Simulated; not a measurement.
**The energy per atom of KGe (P-43n)**

A reference phase for chemical potentials: KGe (P-43n).

Program: an electronic-structure code. Level of theory: plane-wave PAW DFT, PBEsol; relaxation of a reference phase for chemical potentials; PAW set soft_1. Results are calculated unless marked as measured.

## 1. Set-up

The cell holds 64 atoms: 32 K and 32 Ge. Cell: a = 12.724 Å, b = 12.724 Å, c = 12.724 Å, α = 90.0°, β = 90.0°, γ = 90.0°.

## 2. Reference phase

Cell and atoms are relaxed together, until forces and stress fall under their thresholds.

File pbesol/input.yaml:

```yaml
crystal:
  lattice:
    - [12.7243011, 0.0, 0.0]
    - [0.0, 12.7243011, 0.0]
    - [0.0, 0.0, 12.7243011]
  atoms:
    - { symbol: K, position: [0.83690113, 0.56619497, 0.63975426] }
    - { symbol: K, position: [0.83690113, 0.43380503, 0.36024574] }
    - { symbol: K, position: [0.56619497, 0.63975426, 0.83690113] }
    - { symbol: K, position: [0.43380503, 0.63975426, 0.16309887] }
    - { symbol: K, position: [0.63975426, 0.83690113, 0.56619497] }
    - { symbol: K, position: [0.36024574, 0.16309887, 0.56619497] }
    - { symbol: K, position: [0.66309887, 0.86024574, 0.06619497] }
    - { symbol: K, position: [0.66309887, 0.13975426, 0.93380503] }
    - { symbol: K, position: [0.33690113, 0.86024574, 0.93380503] }
    - { symbol: K, position: [0.13975426, 0.93380503, 0.66309887] }
    - { symbol: K, position: [0.93380503, 0.33690113, 0.86024574] }
    - { symbol: K, position: [0.93380503, 0.66309887, 0.13975426] }
    - { symbol: K, position: [0.86024574, 0.06619497, 0.66309887] }
    - { symbol: K, position: [0.06619497, 0.66309887, 0.86024574] }
    - { symbol: K, position: [0.86024574, 0.93380503, 0.33690113] }
    - { symbol: K, position: [0.3340649, 0.3340649, 0.3340649] }
    - { symbol: K, position: [0.06619497, 0.33690113, 0.13975426] }
    - { symbol: K, position: [0.36024574, 0.83690113, 0.43380503] }
    - { symbol: K, position: [0.63975426, 0.16309887, 0.43380503] }
    - { symbol: K, position: [0.56619497, 0.36024574, 0.16309887] }
    - { symbol: K, position: [0.43380503, 0.36024574, 0.83690113] }
    - { symbol: K, position: [0.16309887, 0.43380503, 0.63975426] }
    - { symbol: K, position: [0.16309887, 0.56619497, 0.36024574] }
    - { symbol: K, position: [0.33690113, 0.13975426, 0.06619497] }
    - { symbol: K, position: [0.8340649, 0.8340649, 0.8340649] }
    - { symbol: K, position: [0.6659351, 0.3340649, 0.6659351] }
    - { symbol: K, position: [0.3340649, 0.6659351, 0.6659351] }
    - { symbol: K, position: [0.6659351, 0.6659351, 0.3340649] }
    - { symbol: K, position: [0.8340649, 0.1659351, 0.1659351] }
    - { symbol: K, position: [0.1659351, 0.1659351, 0.8340649] }
    - { symbol: K, position: [0.1659351, 0.8340649, 0.1659351] }
    - { symbol: K, position: [0.13975426, 0.06619497, 0.33690113] }
    - { symbol: Ge, position: [0.42225964, 0.0650262, 0.31993584] }
    - { symbol: Ge, position: [0.5650262, 0.07774036, 0.18006416] }
    - { symbol: Ge, position: [0.92225964, 0.81993584, 0.5650262] }
    - { symbol: Ge, position: [0.07774036, 0.81993584, 0.4349738] }
    - { symbol: Ge, position: [0.81993584, 0.5650262, 0.92225964] }
    - { symbol: Ge, position: [0.18006416, 0.4349738, 0.92225964] }
    - { symbol: Ge, position: [0.9349738, 0.68006416, 0.42225964] }
    - { symbol: Ge, position: [0.9349738, 0.31993584, 0.57774036] }
    - { symbol: Ge, position: [0.0650262, 0.68006416, 0.57774036] }
    - { symbol: Ge, position: [0.31993584, 0.57774036, 0.9349738] }
    - { symbol: Ge, position: [0.57774036, 0.0650262, 0.68006416] }
    - { symbol: Ge, position: [0.57774036, 0.9349738, 0.31993584] }
    - { symbol: Ge, position: [0.68006416, 0.42225964, 0.9349738] }
    - { symbol: Ge, position: [0.42225964, 0.9349738, 0.68006416] }
    - { symbol: Ge, position: [0.68006416, 0.57774036, 0.0650262] }
    - { symbol: Ge, position: [0.31993584, 0.42225964, 0.0650262] }
    - { symbol: Ge, position: [0.5650262, 0.92225964, 0.81993584] }
    - { symbol: Ge, position: [0.18006416, 0.5650262, 0.07774036] }
    - { symbol: Ge, position: [0.81993584, 0.4349738, 0.07774036] }
    - { symbol: Ge, position: [0.92225964, 0.18006416, 0.4349738] }
    - { symbol: Ge, position: [0.07774036, 0.18006416, 0.5650262] }
    - { symbol: Ge, position: [0.4349738, 0.07774036, 0.81993584] }
    - { symbol: Ge, position: [0.4349738, 0.92225964, 0.18006416] }
    - { symbol: Ge, position: [0.0650262, 0.31993584, 0.42225964] }
    - { symbol: Ge, position: [0.57095351, 0.57095351, 0.57095351] }
    - { symbol: Ge, position: [0.92904649, 0.07095351, 0.92904649] }
    - { symbol: Ge, position: [0.07095351, 0.92904649, 0.92904649] }
    - { symbol: Ge, position: [0.92904649, 0.92904649, 0.07095351] }
    - { symbol: Ge, position: [0.57095351, 0.42904649, 0.42904649] }
    - { symbol: Ge, position: [0.42904649, 0.42904649, 0.57095351] }
    - { symbol: Ge, position: [0.42904649, 0.57095351, 0.42904649] }
    - { symbol: Ge, position: [0.07095351, 0.07095351, 0.07095351] }
basis:
  ecutwfc: 420
  xc_grid: 2
hamiltonian:
  xc: pbesol
  pseudopotentials: { kind: paw, paw: { folder: soft_1 }, xc_functional: pbe }
kpoints:
  mp_grid: { grid: [2, 2, 2] }
scf:
  occupations: { method: fermi_dirac, width: 0.01 }
  max_iter: 150
output:
  forces: true
  stress: true
relax:
  f_tol: 0.01
  max_steps: 60
  cell: {}
checkpoint:
  write: "../pbesol.run"
  compress: false
  write_wavefunctions: false
  write_every: 100000
```

Started as:

```sh
dft run input.yaml --threads 4 --pin off --max-ram 7536MiB --backend cpu --events-out ev --progress --plain --runs-dir out
```

Numbers of over 12 decimals in the logs are rounded to 6 here.

The log of the run:

```text
[... repeated set-up lines and file paths are left out, and long positions are rounded to six places ...]
Engine: dft, aarch64-unknown-linux-gnu
Pseudopotentials: kind: paw
Pseudopotential: K, paw, valence charge 9, recommended cutoff 420 eV (normal), soft_1/K.paw
Pseudopotential: Ge, paw, valence charge 14, recommended cutoff 420 eV (normal), soft_1/Ge.paw
Functional definition: PBEsol
  exchange = pbesol_x
  correlation = pbesol_c
Crystal: 64 atoms, lattice volume = 2060.164 Å³
Basis set: ecut = 420 eV, 40339 PW (Γ), exchange–correlation on 180×180×180 points (8 copies of the dense FFT grid, shifted against one another)
Bands: 442, of which v1, the nominal top of the filled ones, is band 368 counted from 1 (367 counted from 0)
Symmetry: 24 space group operations
Space group: P-43n (ITA 218), of the structure as read, at distance tolerance 1.3e-4 Å
k-points: 4 of 8
Non-local potential: K, projectors of the file, l = 0: 3, l = 1: 2, l = 2: 2
Non-local potential: Ge, projectors of the file, l = 0: 2, l = 1: 2, l = 2: 3, l = 3: 1
PAW form: soft (Blöchl's): semilocal exchange-correlation on the pseudo side does not see the compensation charge
PAW frozen core: K, regenerated for the run's functional, and the local potential with it (the file was generated under x = pbe(κ = 0.804, μ = 0.219515), c = pbe(β = 0.066725))
PAW frozen core: Ge, regenerated for the run's functional, and the local potential with it (the file was generated under x = pbe(κ = 0.804, μ = 0.219515), c = pbe(β = 0.066725))
PAW one-centre angular grid: K, 110 points (default); XC on 64 Gauss nodes
PAW one-centre angular grid: Ge, 590 points (default); XC on 64 Gauss nodes
Initial density: superposition of atomic densities (chi_scale 0.1, normalization cell, long waves kept (reshape's long-wave potential 0.03 eV rms))
Initial wavefunctions: pseudopotential atomic-orbital guess
Functional: x = pbesol(κ = 0.804, μ = 0.123457), c = pbesol(β = 0.046)
SCF iter   1: F=—  HF=-184653.560537 eV  |F-HF|=—  |Δ(HF+E_count)|=         —  Δρ=3.47e-2  dr2=4.64e1  ethr=3.10e-3  ⟨swp⟩=6.0  Hψ=7500  notcnv=0  defer=112
preconditioner: auto → Resta (q_TF=auto, 2.298 Å⁻¹)  ε∞=2.4  [insulator: Δε(μ)=0.513 eV  Ē_g=17.680 eV  σ=0.010 eV  W_gap=1.00  n_scr=436 (ndim 8)  ℏωp=21.2 eV  f_vac=0.000  D(μ)=0.00/eV (n_scr^D=0)  ε∞_Penn≈2.4]
SCF iter   2: F=—  HF=-184639.614180 eV  |F-HF|=—  |Δ(HF+E_count)|=    1.39e1  Δρ=1.24e-2  dr2=3.30e0  ethr=3.10e-3  ⟨swp⟩=3.0  Hψ=3450  notcnv=0  defer=261
SCF iter   3: F=—  HF=-184638.748647 eV  |F-HF|=—  |Δ(HF+E_count)|=   8.66e-1  Δρ=6.92e-3  dr2=9.94e-1  ethr=4.48e-4  ⟨swp⟩=2.0  Hψ=2886  notcnv=0  defer=261
SCF iter   4: F=—  HF=-184638.825522 eV  |F-HF|=—  |Δ(HF+E_count)|=   7.69e-2  Δρ=2.04e-3  dr2=7.54e-2  ethr=1.35e-4  ⟨swp⟩=3.2  Hψ=2912  notcnv=0  defer=261
SCF iter   5: F=—  HF=-184638.852734 eV  |F-HF|=—  |Δ(HF+E_count)|=   2.72e-2  Δρ=4.73e-4  dr2=8.69e-3  ethr=1.02e-5  ⟨swp⟩=3.2  Hψ=2901  notcnv=0  defer=261
SCF iter   6: F=—  HF=-184638.857483 eV  |F-HF|=—  |Δ(HF+E_count)|=   4.75e-3  Δρ=1.35e-4  dr2=5.38e-4  ethr=1.18e-6  ⟨swp⟩=2.0  Hψ=2878  notcnv=0  defer=261
SCF iter   7: F=—  HF=-184638.858088 eV  |F-HF|=—  |Δ(HF+E_count)|=   6.05e-4  Δρ=4.93e-5  dr2=8.14e-5  ethr=7.30e-8  ⟨swp⟩=2.0  Hψ=2867  notcnv=0  defer=261
SCF iter   8: F=—  HF=-184638.857946 eV  |F-HF|=—  |Δ(HF+E_count)|=   1.42e-4  Δρ=2.77e-5  dr2=3.43e-5  ethr=1.11e-8  ⟨swp⟩=2.0  Hψ=3112  notcnv=0  defer=261
SCF iter   9: F=—  HF=-184638.857931 eV  |F-HF|=—  |Δ(HF+E_count)|=   1.58e-5  Δρ=6.06e-6  dr2=1.48e-6  ethr=4.66e-9  ⟨swp⟩=2.0  Hψ=2851  notcnv=0  defer=261
SCF iter  10: F=—  HF=-184638.857932 eV  |F-HF|=—  |Δ(HF+E_count)|=   1.35e-6  Δρ=2.37e-6  dr2=2.48e-7  ethr=2.01e-10  ⟨swp⟩=2.0  Hψ=2115  notcnv=0  defer=261
SCF iter  11: F=-184638.857932 eV  HF=-184638.857932 eV  |F-HF|=3.15e-8  |Δ(HF+E_count)|=   2.38e-7  Δρ=9.05e-7  dr2=4.37e-8  ethr=1.36e-11  ⟨swp⟩=4.0  Hψ=5006  notcnv=0
SCF 1 converged in 11 iterations: F = -184638.857932 eV  dr2 = 4.37e-8
  greatest PAW one-centre occupation: 0.998 electrons in one spin orbital (limit 2), on the Ge atom at site 39 (counted from 0), in its partial waves of l = 2
relax step   1: F+E_penalty+E_count = -184638.85793208 eV  Δ(F+E_penalty+E_count) = +0.000e0 eV  max|allowed force component| = 1.325e-1 eV/Å  Δτ_max = 0.0000 Å  P = -0.087 GPa  Ω = 2060.164 Å³  (11 SCF iters, dr2 threshold 1.00e-7 eV, accepted)
[... the SCF cycles and remarks between the steps are left out from here to the last step ...]
relax step   2: F+E_penalty+E_count = -184638.90860176 eV  Δ(F+E_penalty+E_count) = -5.067e-2 eV  max|allowed force component| = 8.947e-3 eV/Å  Δτ_max = 0.0142 Å  P = -0.122 GPa  Ω = 2043.936 Å³  energy of the carried Pulay correction = +8.554e-4 eV  (6 SCF iters, dr2 threshold 1.10e-6 eV, accepted)
relax step   3: F+E_penalty+E_count = -184638.91413600 eV  Δ(F+E_penalty+E_count) = -5.534e-3 eV  max|allowed force component| = 6.349e-3 eV/Å  Δτ_max = 0.0030 Å  P = -0.034 GPa  Ω = 2033.340 Å³  energy of the carried Pulay correction = +1.418e-3 eV  (6 SCF iters, dr2 threshold 3.71e-8 eV, accepted)
Initial wavefunctions: pseudopotential atomic-orbital guess (no wavefunctions were taken with the density)
iter 1 solved again at ethr=3.04e-9 eV; its pass at ethr=3.10e-3 eV (dr2=2.24e-5 eV) is discarded
SCF iter   1: F=—  HF=-184638.912796 eV  |F-HF|=—  |Δ(HF+E_count)|=         —  Δρ=5.17e-6  dr2=1.73e-7  ethr=3.04e-9  ⟨swp⟩=6.0  Hψ=13521  notcnv=0
SCF iter   2: F=—  HF=-184638.912829 eV  |F-HF|=—  |Δ(HF+E_count)|=   3.24e-5  Δρ=3.53e-6  dr2=1.07e-7  ethr=2.35e-11  ⟨swp⟩=2.0  Hψ=3240  notcnv=0
SCF iter   3: F=—  HF=-184638.912829 eV  |F-HF|=—  |Δ(HF+E_count)|=   6.02e-8  Δρ=1.21e-6  dr2=1.65e-8  ethr=1.46e-11  ⟨swp⟩=3.0  Hψ=2728  notcnv=0
SCF iter   4: F=—  HF=-184638.912829 eV  |F-HF|=—  |Δ(HF+E_count)|=   7.95e-9  Δρ=1.80e-7  dr2=1.36e-9  ethr=2.24e-12  ⟨swp⟩=2.0  Hψ=3112  notcnv=0
SCF iter   5: F=-184638.912829 eV  HF=-184638.912829 eV  |F-HF|=2.91e-10  |Δ(HF+E_count)|=   1.14e-9  Δρ=9.09e-8  dr2=4.11e-10  ethr=1.00e-12  ⟨swp⟩=3.0  Hψ=4600  notcnv=0
SCF 4 converged in 5 iterations: F = -184638.912829 eV  dr2 = 4.11e-10
relax step   4: F+E_penalty+E_count = -184638.91282862 eV  Δ(F+E_penalty+E_count) = +1.307e-3 eV  max|allowed force component| = 6.283e-3 eV/Å  Δτ_max = 0.0000 Å  P = -0.035 GPa  Ω = 2033.340 Å³  stress off target by 3.47e-2 GPa  SCF on the basis re-selected at this cell (its energy is not comparable with the rows above)  (5 SCF iters)
[...]
E_ewald      = -50077.791184
  E_core_change = 32.826338  (= ΣΔE_core)
  E_smearing   = -0.000000  (= −TS)
  E_closure    = 0.000000  (closes the sum)
  Σ components = -184638.912829   (vs F -184638.912829, Δ=0.00e0)
--- Forces (eV/Å), atoms counted from 1 ---
  atom   1  K     -0.00174022    -0.00161105     0.00220195
  atom   2  K     -0.00174022     0.00161105    -0.00220195
  atom   3  K     -0.00161105     0.00220195    -0.00174022
  atom   4  K      0.00161105     0.00220195     0.00174022
  atom   5  K      0.00220195    -0.00174022    -0.00161105
  atom   6  K     -0.00220195     0.00174022    -0.00161105
  atom   7  K      0.00174022    -0.00220195    -0.00161105
  atom   8  K      0.00174022     0.00220195     0.00161105
  atom   9  K     -0.00174022    -0.00220195     0.00161105
  atom  10  K      0.00220195     0.00161105     0.00174022
  atom  11  K      0.00161105    -0.00174022    -0.00220195
  atom  12  K      0.00161105     0.00174022     0.00220195
  atom  13  K     -0.00220195    -0.00161105     0.00174022
  atom  14  K     -0.00161105     0.00174022    -0.00220195
  atom  15  K     -0.00220195     0.00161105    -0.00174022
  atom  16  K     -0.00215533    -0.00215533    -0.00215533
  atom  17  K     -0.00161105    -0.00174022     0.00220195
  atom  18  K     -0.00220195    -0.00174022     0.00161105
  atom  19  K      0.00220195     0.00174022     0.00161105
  atom  20  K     -0.00161105    -0.00220195     0.00174022
  atom  21  K      0.00161105    -0.00220195    -0.00174022
  atom  22  K      0.00174022     0.00161105     0.00220195
  atom  23  K      0.00174022    -0.00161105    -0.00220195
  atom  24  K     -0.00174022     0.00220195    -0.00161105
  atom  25  K     -0.00215533    -0.00215533    -0.00215533
  atom  26  K      0.00215533    -0.00215533     0.00215533
  atom  27  K     -0.00215533     0.00215533     0.00215533
  atom  28  K      0.00215533     0.00215533    -0.00215533
  atom  29  K     -0.00215533     0.00215533     0.00215533
  atom  30  K      0.00215533     0.00215533    -0.00215533
  atom  31  K      0.00215533    -0.00215533     0.00215533
  atom  32  K      0.00220195    -0.00161105    -0.00174022
  atom  33  Ge     0.00628323    -0.00141055    -0.00521241
  atom  34  Ge    -0.00141055    -0.00628323     0.00521241
  atom  35  Ge     0.00628323    -0.00521241    -0.00141055
  atom  36  Ge    -0.00628323    -0.00521241     0.00141055
  atom  37  Ge    -0.00521241    -0.00141055     0.00628323
  atom  38  Ge     0.00521241     0.00141055     0.00628323
  atom  39  Ge     0.00141055     0.00521241     0.00628323
  atom  40  Ge     0.00141055    -0.00521241    -0.00628323
[...]
atom  53  Ge    -0.00628323     0.00521241    -0.00141055
  atom  54  Ge     0.00141055    -0.00628323    -0.00521241
  atom  55  Ge     0.00141055     0.00628323     0.00521241
  atom  56  Ge    -0.00141055    -0.00521241     0.00628323
  atom  57  Ge    -0.00560813    -0.00560813    -0.00560813
  atom  58  Ge     0.00560813    -0.00560813     0.00560813
  atom  59  Ge    -0.00560813     0.00560813     0.00560813
  atom  60  Ge     0.00560813     0.00560813    -0.00560813
  atom  61  Ge    -0.00560813     0.00560813     0.00560813
  atom  62  Ge     0.00560813     0.00560813    -0.00560813
  atom  63  Ge     0.00560813    -0.00560813     0.00560813
  atom  64  Ge    -0.00560813    -0.00560813    -0.00560813
  max |Σ_I F_I| component: 9.54e-18 eV/Å
--- Stress (GPa, compression-positive) ---
       -0.034656      -0.000000       0.000000
       -0.000000      -0.034656      -0.000000
        0.000000      -0.000000      -0.034656
  P = ⅓ Tr σ = -0.0347 GPa (-0.347 kbar)
--- Relaxed structure (3 steps of the walk, 3 accepted, 1 SCFs on fresh bases) ---
  F+E_penalty+E_count = -184638.91282862 eV   max|allowed force component| = 6.283e-3 eV/Å   (the final SCF, on the basis selected at the relaxed cell)
  cell:  # Å, volume = 2033.3402 Å³
    - [12.668835, 0, 0]
    - [0, 12.668835, 0]
    - [0, 0, 12.668835]
  atoms:
    - { symbol: K, position: [0.837022, 0.566875, 0.639946] }
    - { symbol: K, position: [0.837022, 0.433125, 0.360054] }
    - { symbol: K, position: [0.566875, 0.639946, 0.837022] }
    - { symbol: K, position: [0.433125, 0.639946, 0.162978] }
    - { symbol: K, position: [0.639946, 0.837022, 0.566875] }
    - { symbol: K, position: [0.360054, 0.162978, 0.566875] }
    - { symbol: K, position: [0.662978, 0.860054, 0.066875] }
    - { symbol: K, position: [0.662978, 0.139946, 0.933125] }
    - { symbol: K, position: [0.337022, 0.860054, 0.933125] }
    - { symbol: K, position: [0.139946, 0.933125, 0.662978] }
    - { symbol: K, position: [0.933125, 0.337022, 0.860054] }
    - { symbol: K, position: [0.933125, 0.662978, 0.139946] }
    - { symbol: K, position: [0.860054, 0.066875, 0.662978] }
    - { symbol: K, position: [0.066875, 0.662978, 0.860054] }
    - { symbol: K, position: [0.860054, 0.933125, 0.337022] }
    - { symbol: K, position: [0.334190, 0.334190, 0.334190] }
    - { symbol: K, position: [0.066875, 0.337022, 0.139946] }
    - { symbol: K, position: [0.360054, 0.837022, 0.433125] }
    - { symbol: K, position: [0.639946, 0.162978, 0.433125] }
    - { symbol: K, position: [0.566875, 0.360054, 0.162978] }
    - { symbol: K, position: [0.433125, 0.360054, 0.837022] }
    - { symbol: K, position: [0.162978, 0.433125, 0.639946] }
    - { symbol: K, position: [0.162978, 0.566875, 0.360054] }
    - { symbol: K, position: [0.337022, 0.139946, 0.066875] }
    - { symbol: K, position: [0.834190, 0.834190, 0.834190] }
    - { symbol: K, position: [0.665810, 0.334190, 0.665810] }
    - { symbol: K, position: [0.334190, 0.665810, 0.665810] }
    - { symbol: K, position: [0.665810, 0.665810, 0.334190] }
    - { symbol: K, position: [0.834190, 0.165810, 0.165810] }
    - { symbol: K, position: [0.165810, 0.165810, 0.834190] }
    - { symbol: K, position: [0.165810, 0.834190, 0.165810] }
    - { symbol: K, position: [0.139946, 0.066875, 0.337022] }
    - { symbol: Ge, position: [0.421986, 0.065706, 0.320900] }
    - { symbol: Ge, position: [0.565706, 0.078014, 0.179100] }
    - { symbol: Ge, position: [0.921986, 0.820900, 0.565706] }
    - { symbol: Ge, position: [0.078014, 0.820900, 0.434294] }
    - { symbol: Ge, position: [0.820900, 0.565706, 0.921986] }
    - { symbol: Ge, position: [0.179100, 0.434294, 0.921986] }
    - { symbol: Ge, position: [0.934294, 0.679100, 0.421986] }
    - { symbol: Ge, position: [0.934294, 0.320900, 0.578014] }
    - { symbol: Ge, position: [0.065706, 0.679100, 0.578014] }
    - { symbol: Ge, position: [0.320900, 0.578014, 0.934294] }
    - { symbol: Ge, position: [0.578014, 0.065706, 0.679100] }
    - { symbol: Ge, position: [0.578014, 0.934294, 0.320900] }
    - { symbol: Ge, position: [0.679100, 0.421986, 0.934294] }
    - { symbol: Ge, position: [0.421986, 0.934294, 0.679100] }
    - { symbol: Ge, position: [0.679100, 0.578014, 0.065706] }
    - { symbol: Ge, position: [0.320900, 0.421986, 0.065706] }
    - { symbol: Ge, position: [0.565706, 0.921986, 0.820900] }
    - { symbol: Ge, position: [0.179100, 0.565706, 0.078014] }
    - { symbol: Ge, position: [0.820900, 0.434294, 0.078014] }
    - { symbol: Ge, position: [0.921986, 0.179100, 0.434294] }
    - { symbol: Ge, position: [0.078014, 0.179100, 0.565706] }
    - { symbol: Ge, position: [0.434294, 0.078014, 0.820900] }
    - { symbol: Ge, position: [0.434294, 0.921986, 0.179100] }
    - { symbol: Ge, position: [0.065706, 0.320900, 0.421986] }
    - { symbol: Ge, position: [0.571691, 0.571691, 0.571691] }
    - { symbol: Ge, position: [0.928309, 0.071691, 0.928309] }
    - { symbol: Ge, position: [0.071691, 0.928309, 0.928309] }
    - { symbol: Ge, position: [0.928309, 0.928309, 0.071691] }
    - { symbol: Ge, position: [0.571691, 0.428309, 0.428309] }
    - { symbol: Ge, position: [0.428309, 0.428309, 0.571691] }
    - { symbol: Ge, position: [0.428309, 0.571691, 0.428309] }
    - { symbol: Ge, position: [0.071691, 0.071691, 0.071691] }
[key lines of the parts left out:]
SCF converged after 5 iterations
Free energy (F): -184638.912829 eV
Fermi energy:    5.592975 eV
```

Run time: 8.4 min. Hardware: 4 threads of Arm Neoverse V2, shared host; peak memory 5.4 GiB.

The steps of the relaxation:

```tsv
step	energy less that of the first step (eV)	largest force component (eV/Å)	pressure (GPa)	volume (Å³)
1	0.0000	0.1325	-0.09	2060.16
2	-0.0507	0.0089	-0.12	2043.94
3	-0.0562	0.0063	-0.03	2033.34
4*	-0.0549	0.0063	-0.03	2033.34
```

Relaxation steps marked * repeat the geometry before them on a plane-wave basis chosen anew for their cell, so energy and pressure can jump there.

Forces are held to the 24 operations that the run works with; a distortion that breaks them can't arise in this run.

```tsv
conventional cell, symmetrised	before	after	change
a (Å)	12.724	12.669	-0.4 %
b (Å)	12.724	12.669	-0.4 %
c (Å)	12.724	12.669	-0.4 %
volume (Å³/atom)	32.19	31.77	-1.3 %
```

The atoms that moved most (Å, as changes of fractional coordinates times the final cell):

```tsv
atom	dx	dy	dz	length
Ge62	-0.009	-0.009	0.009	0.016
Ge63	-0.009	0.009	-0.009	0.016
Ge61	0.009	-0.009	-0.009	0.016
Ge57	0.009	0.009	0.009	0.016
Ge64	0.009	0.009	0.009	0.016
Ge60	-0.009	-0.009	0.009	0.016
Ge58	-0.009	0.009	-0.009	0.016
Ge59	0.009	-0.009	-0.009	0.016
```

This step gave:

| Quantity | Value |
| --- | --- |
| energy per atom on the program's zero | -2884.9830 eV |

The relaxation ends with a largest force component of 0.0063 eV/Å and a pressure of -0.03 GPa.

## 3. What came out

```yaml
formation_energy_from_k_bcc_and_ge_diamond: -0.216 eV/atom
volume_per_atom_start_and_end: 32.19 and 31.77 Å³
cell_vectors_at_the_end_lengths: 12.669, 12.669, 12.669 Å
```

The cell shrank by 1.3 % in volume. From the first step to the last the energy fell by 0.055 eV, across changes of basis, and the largest move was 0.016 Å (Ge61 and 7 other atoms alike). The energy per atom is on the program's own zero and has a meaning only in differences between runs alike.

[Logs are printed without paths, hosts, clocks, repeated set-up lines and the standing remarks that a program may print on its own settings, such as how far it seeks lower states.]

[Elemental Th, Pa, Ac and Ra were run at their measured lattice, without relaxation.]

[Hosts, paths, dates, database ids (printed as entryN), source tags and the programs' standing remarks are cut or masked in the printed files.]
